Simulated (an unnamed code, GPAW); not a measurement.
# Optical spectrum of Cu3SeI (model structure), level by level, part 2 of 2

Aim: to see which settings the spectrum of Cu3SeI (model structure) depends on, and what each costs. The structure is a model built here, which may or may not match a known phase. It was built so: All Ag replaced by Cu and S replaced by Se in the R3 structure of Ag3SI. The cell is first relaxed with the unnamed code.

GPAW 26.7.0; DFT, PBE, plane-wave PAW (GPAW data sets), scalar-relativistic, RPA, optical limit.

So far, electronic dielectric constant ε∞, mean over x, y and z (by symmetry where fewer were run): step 5 (dielectric function, RPA) 11.9.

## Step 8: Fewer bands (continued)

The runs together. Im ε against photon energy; read off at these points:

```
photon energy (eV)  base run  fewer bands
              0.00         0            0
              0.50     0.516        0.514
              1.00      1.62         1.62
              1.50      4.90         4.88
              2.00      5.67         5.66
              2.50      7.65         7.63
              3.00      10.8         10.8
              3.14      11.0         11.0
              3.50      10.4         10.3
              4.00      10.4         10.3
              4.50      8.97         8.90
              5.00      7.60         7.57
              5.50      7.47         7.44
              6.00      6.58         6.54
              6.50      5.93         5.89
              7.00      4.92         4.89
              7.50      4.08         4.03
              8.00      4.00         4.01
              8.50      3.41            -
              9.00      3.24            -
              9.50      2.81            -
             10.00      2.48            -
             10.50      2.06            -
             11.00      1.82            -
             11.50      1.54            -
             12.00      1.43            -
             12.50      1.35            -
             13.00      1.15            -
             13.50      1.05            -
             14.00     0.971            -
             14.50     0.882            -
             15.00     0.795            -
             15.50     0.744            -
             16.00     0.690            -
             16.50     0.664            -
             17.00     0.629            -
             17.50     0.545            -
             18.00     0.510            -
             18.50     0.492            -
             19.00     0.483            -
             19.50     0.467            -
             20.00     0.446            -
             20.50     0.418            -
             21.00     0.396            -
             21.50     0.375            -
```

ε∞ along x goes from 11.6 to 11.4.

## Step 9: Broadening, 0.3 eV

The broadening is typed; it stands in for lifetimes and for the finite mesh, and it sets peak heights.

The input, df.py:

```python
from gpaw.response.df import DielectricFunction

df = DielectricFunction('full.gpw', frequencies={'type': 'nonlinear', 'domega0': 0.03, 'omega2': 8},
                        ecut=30,
                        eta=0.3,
                        nbands=56,
                        txt='df.txt')
for direction in ['x']:
    df.get_dielectric_function(xc='RPA', direction=direction, filename=f'df_{direction}.csv')
```

Started as:

```console
$ OMP_NUM_THREADS=1 python df.py
```

This step gave:

```
electronic dielectric constant ε∞ along x : 11.53
```

The runs together. The Im ε by photon energy; read off at these points:

```
photon energy (eV)  base run  broadening, 0.3 eV
              0.00         0                   0
              0.50     0.516               0.673
              1.00      1.62                1.89
              1.50      4.90                4.61
              2.00      5.67                5.79
              2.50      7.65                7.64
              3.00      10.8                10.1
              3.14      11.0                10.3
              3.22      11.0                10.3
              3.50      10.4                10.1
              4.00      10.4                9.85
              4.50      8.97                8.71
              5.00      7.60                7.57
              5.50      7.47                7.20
              6.00      6.58                6.52
              6.50      5.93                5.84
              7.00      4.92                4.87
              7.50      4.08                4.15
              8.00      4.00                3.95
              8.50      3.41                3.45
              9.00      3.24                3.19
              9.50      2.81                2.80
             10.00      2.48                2.46
             10.50      2.06                2.09
             11.00      1.82                1.83
             11.50      1.54                1.58
             12.00      1.43                1.45
             12.50      1.35                1.35
             13.00      1.15                1.18
             13.50      1.05                1.07
             14.00     0.971               0.983
             14.50     0.882               0.891
             15.00     0.795               0.810
             15.50     0.744               0.754
             16.00     0.690               0.703
             16.50     0.664               0.672
             17.00     0.629               0.631
             17.50     0.545               0.559
             18.00     0.510               0.522
             18.50     0.492               0.501
             19.00     0.483               0.487
             19.50     0.467               0.470
             20.00     0.446               0.448
             20.50     0.418               0.423
             21.00     0.396               0.401
             21.50     0.375               0.380
```

ε∞ along x goes from 11.6 to 11.5.

## Step 10: Result

The series side by side:

```
no.                                       run  electronic dielectric constant ε∞ along x
  1                  dielectric function, RPA                                      11.62
  2  bootstrap kernel with scissors of 1.5 eV                                      9.143
  3                               ALDA kernel                                      11.75
  4                               fewer bands                                      11.44
  5                        broadening, 0.3 eV                                      11.53
```

## Step 11: Outcome

```yaml
electronic_dielectric_constant_eps_infinity_mean_over_x_y_and_z_by_symmetry_where_fewer_were_run_rpa: 11.9
```

**Reading.** ε∞ moves most in “bootstrap kernel with scissors of 1.5 eV, E ∥ x” (-21 %), “fewer bands, E ∥ x” (-1 %) and “ALDA kernel, E ∥ x” (+1 %). It changes by under 1 % in “broadening, 0.3 eV, E ∥ x”. On the mesh the gap is 0.64 eV and the least direct gap 0.84 eV, so on this mesh the band edges lie at different points. Across the runs of step 10 the electronic dielectric constant ε∞ along x runs from 9.14 (bootstrap kernel with scissors of 1.5 eV) to 11.8 (ALDA kernel). In the base spectrum excitons and phonon-assisted transitions are missing; PBE gaps are as a rule too small, which pulls the onset down and ε∞ up. Long-range and bootstrap kernels model the attraction of electron and hole only roughly. Spin-orbit coupling is left out although heavy atoms are present. The curves end at 22 eV, about where the summed bands run out. In this version of GPAW the matrix elements of the optical limit are incomplete, which can lower ε − 1 by up to a tenth where first-row anions or d states rule, and shift it by more in d metals. In the base run the sum runs over mesh points 0.23 Å⁻¹ apart with no interpolation, so peaks are partly noise of the mesh; over so small a direct gap single mesh points weigh heavily, so ε∞, n and their changes from run to run can be far off. Besides steps told in other documents, this task had 1 run with a known fault of program or setting; those not told in a step above aren't shown.

[Machine, clock and banner lines and Python warnings are left out of the logs.]

[Logs are printed without paths, hosts, clocks, repeated set-up lines and the standing remarks that a program may print on its own settings, such as how far it seeks lower states.]

[Hosts, paths, dates, database ids (printed as entryN), source tags and the programs' standing remarks are cut or masked in the printed files.]
